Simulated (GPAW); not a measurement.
# Dielectric function and optical constants of TlCl, part 2 of 2

Wanted: where TlCl starts to absorb, how strongly, and its refractive index. The cell comes from an older database entry, whose edges can differ from later determinations, mostly by under a per cent.

GPAW 26.7.0; DFT, LDA, plane-wave PAW (GPAW data sets), scalar-relativistic, RPA, optical limit.

So far. Step 2 (Ground state): There is a gap, 1.82 eV on this mesh (points off the mesh can give less), so no carriers' term is needed.

The database entry behind the starting cell differs from later determinations by our own check (0.1 to 0.3 % short, probably kX units), so it need not match the best structure at ambient conditions.

## Step 4: Dielectric function, RPA (continued)

Some rows of df_x.csv (energy; Re and Im without local fields; Re and Im with them):

```text
0.000000, 6.163215, -0.000000, 5.366881, -0.000000
0.555532, 6.238303, 0.027945, 5.432043, 0.024284
1.143969, 6.518444, 0.073415, 5.676637, 0.064488
1.768324, 7.252614, 0.602410, 6.327459, 0.558730
2.431988, 7.445675, 1.006300, 6.441374, 0.915935
3.138794, 7.801059, 2.619941, 6.681774, 2.429550
3.893091, 8.955493, 4.815391, 7.512946, 4.285213
4.699832, 10.317348, 9.064633, 8.202879, 6.878234
5.564682, -1.295738, 6.005846, -1.346451, 5.248162
6.494155, -1.234613, 4.338519, -1.041105, 3.664674
7.495775, -0.437736, 4.045363, -0.142566, 3.144570
8.578281, -1.137220, 1.628794, -0.720861, 1.551870
9.751884, 0.416717, 2.613394, 0.623915, 1.784246
11.028587, -0.247580, 1.248702, -0.077604, 1.064055
12.422601, 0.782059, 1.575970, 0.654563, 1.102966
13.950874, 0.203593, 1.478024, 0.413523, 1.111846
15.633783, 0.008231, 1.036030, 0.372180, 0.945052
17.496047, -0.119911, 0.561682, 0.101601, 0.501192
19.567954, 0.096424, 0.388392, 0.553744, 0.498213
21.887015, 0.443586, 0.236752, 0.592890, 0.435748
24.500258, 0.571004, 0.302082, 0.680407, 0.638487
```

The Im ε, E ∥ x has structure finer than the step of the table below, so its rows give means over 1 eV, whole bins alone (the curve runs from 0 to 25.0 eV). Peaks (eV: height): 4.9: 12.1.

Values under the direct gap are tails of Lorentzian lines. Table of Im ε, E ∥ x by photon energy; means over each step:

```csv
photon energy (eV),"Im ε, E ∥ x"
1,0.0586
2,0.585
3,1.91
4,4.98
5,9.03
6,5.06
7,3.08
8,2.58
9,1.35
10,1.77
11,1.40
12,0.995
13,1.24
14,1.21
15,1.08
16,1.03
17,0.959
18,0.455
19,0.485
20,0.433
21,0.485
22,0.374
23,0.364
24,0.491
```

Table of Re ε, E ∥ x by photon energy:

```csv
photon energy (eV),"Re ε, E ∥ x"
0.0,5.37
0.5,5.42
1.0,5.59
1.5,5.99
2.0,6.25
2.5,6.74
3.0,6.72
3.5,8.51
4.0,8.04
4.5,6.56
5.0,2.53
5.5,-2.03
6.0,-0.698
6.5,-1.04
7.0,-0.378
7.5,-0.146
8.0,-0.184
8.5,-0.758
9.0,0.102
9.5,0.697
10.0,0.760
10.5,0.318
11.0,-0.147
11.5,0.247
12.0,0.436
12.5,0.681
13.0,0.651
13.5,0.480
14.0,0.461
14.5,0.475
15.0,0.422
15.5,0.373
16.0,0.636
16.5,0.440
17.0,-0.0398
17.5,0.104
18.0,0.305
18.5,0.488
19.0,0.434
19.5,0.557
20.0,0.525
20.5,0.676
21.0,0.591
21.5,0.565
22.0,0.549
22.5,0.696
23.0,0.711
23.5,0.787
24.0,0.803
24.5,0.681
```

Values under the direct gap are tails of Lorentzian lines. The Im ε, E ∥ x by photon energy; read off at these points:

```csv
photon energy (eV),without local fields,with local fields
0.00,0,0
0.50,0.0249,0.0216
1.00,0.0588,0.0514
1.50,0.151,0.135
2.00,0.404,0.368
2.50,0.836,0.753
3.00,2.28,2.11
3.50,3.01,2.72
4.00,5.13,4.56
4.50,8.01,6.43
4.89,15.7,12.1
5.00,13.6,11.3
5.50,7.15,6.43
5.82,7.49,5.85
6.00,6.71,5.65
6.50,4.30,3.63
7.00,4.01,3.31
7.50,4.04,3.14
8.00,3.64,2.72
8.50,2.06,1.88
9.00,1.38,1.24
9.50,2.10,1.40
10.00,2.73,1.68
10.10,3.10,1.96
10.50,2.63,2.06
11.00,1.28,1.13
11.50,1.25,0.986
12.00,1.10,0.860
12.50,1.65,1.07
13.00,1.73,1.27
13.50,1.77,1.51
14.00,1.50,1.08
14.50,1.50,1.25
15.00,1.22,0.972
15.50,1.17,1.07
16.00,1.31,1.00
16.50,1.27,1.17
17.00,0.865,1.05
17.50,0.562,0.500
18.00,0.464,0.430
18.50,0.603,0.505
19.00,0.549,0.493
19.50,0.397,0.483
20.00,0.296,0.384
20.50,0.290,0.460
21.00,0.259,0.502
21.50,0.245,0.416
22.00,0.219,0.407
22.50,0.266,0.337
23.00,0.302,0.347
23.50,0.324,0.432
24.00,0.356,0.469
24.50,0.302,0.638
```

The loss function −Im 1/ε at q → 0, E ∥ x has structure finer than the step of the table below, so its rows give means over 1 eV, whole bins alone (the curve runs from 0 to 25.0 eV). Peaks (eV: height): 9.0: 0.810, 11.6: 0.970, 15.6: 0.916, 17.5: 1.92.

Values under the direct gap are tails of Lorentzian lines. Table of loss function −Im 1/ε at q → 0, E ∥ x by energy loss; means over each step:

```csv
energy loss (eV),"loss function −Im 1/ε at q → 0, E ∥ x"
1,0.00180
2,0.0137
3,0.0346
4,0.0600
5,0.0882
6,0.195
7,0.321
8,0.378
9,0.693
10,0.503
11,0.746
12,0.773
13,0.590
14,0.713
15,0.798
16,0.790
17,1.12
18,1.44
19,1.03
20,0.860
21,0.827
22,0.743
23,0.543
24,0.566
```

The refractive index n and extinction k by photon energy:

```csv
photon energy (eV),n,k
0,2.32,0
1,2.37,0.0109
2,2.50,0.0735
3,2.62,0.402
4,2.94,0.775
5,2.66,2.13
6,1.58,1.79
7,1.22,1.36
8,1.13,1.21
9,0.821,0.756
10,1.14,0.735
11,0.704,0.800
12,0.838,0.514
13,1.02,0.623
14,0.904,0.596
15,0.861,0.565
16,0.954,0.524
17,0.712,0.740
18,0.646,0.333
19,0.739,0.334
20,0.766,0.251
21,0.826,0.304
22,0.785,0.259
23,0.866,0.200
24,0.931,0.252
```

At chosen wavelengths:

```csv
wavelength (nm),n,k,R (%),1/α
1550,2.35,0.008,16.2,15 µm
800,2.46,0.032,17.8,2.0 µm
633,2.48,0.082,18.1,616 nm
450,2.79,0.346,22.9,103 nm
365,2.81,0.311,23.1,93 nm
248,2.66,2.132,40.7,9.3 nm
193,1.23,1.574,33.9,9.8 nm
```

Below the direct gap, k and the depth come from the tails of the Lorentzian lines, not from transitions.

## Step 5: Results

```json
{
 "electronic dielectric constant ε∞, mean over x, y and z (by symmetry where fewer were run) (RPA)": "5.37",
 "main peak of Im epsilon, first axis": "4.91 eV",
 "centre of weight of the strongest loss peak in the window, first axis": "17.8 eV"
}
```

In words: At this level (LDA, RPA) TlCl has ε∞ = 5.37 and n = 2.35 at 1550 nm, and Im ε peaks at 4.9 eV. On the mesh the gap is 1.82 eV and the least direct gap 1.82 eV. Local fields change the static value along x from 6.16 to 5.37 (-13 %). Distinct maxima of Im ε, read by a parabola through the highest points, lie at 2.88 eV (2.7), 4.91 eV (12), 5.90 eV (5.9) and 7.44 eV (3.2). Excitons and phonon-assisted transitions are missing; LDA gaps are as a rule too small, which pulls the onset down and ε∞ up, while the missing spin-orbit coupling works the other way with such heavy atoms. Spin-orbit coupling is left out although heavy atoms are present. The sum runs over mesh points, so small or evenly spaced maxima can still be ripples of the mesh.

What the underlying runs cost (GPAW, LDA, TlCl, 2 atoms, cutoff 400 eV), all on 1 thread of Arm Neoverse V1, shared host:

| run | k-mesh | local-field cutoff | wall time |
| --- | --- | --- | --- |
| SCF | 6×6×6 | – | 4.9 s |
| states at fixed density | 10×10×10 | – | 65 s |
| dielectric function | 10×10×10 | 50 eV | 8.3 s |

Each time is that of one step. Some steps read the files of earlier runs, which need not all be listed here.

[Machine, clock and banner lines and Python warnings are left out of the logs.]

[Logs are printed without paths, hosts, clocks, repeated set-up lines and the standing remarks that a program may print on its own settings, such as how far it seeks lower states.]

[Hosts, paths, dates, database ids (printed as entryN), source tags and the programs' standing remarks are cut or masked in the printed files.]
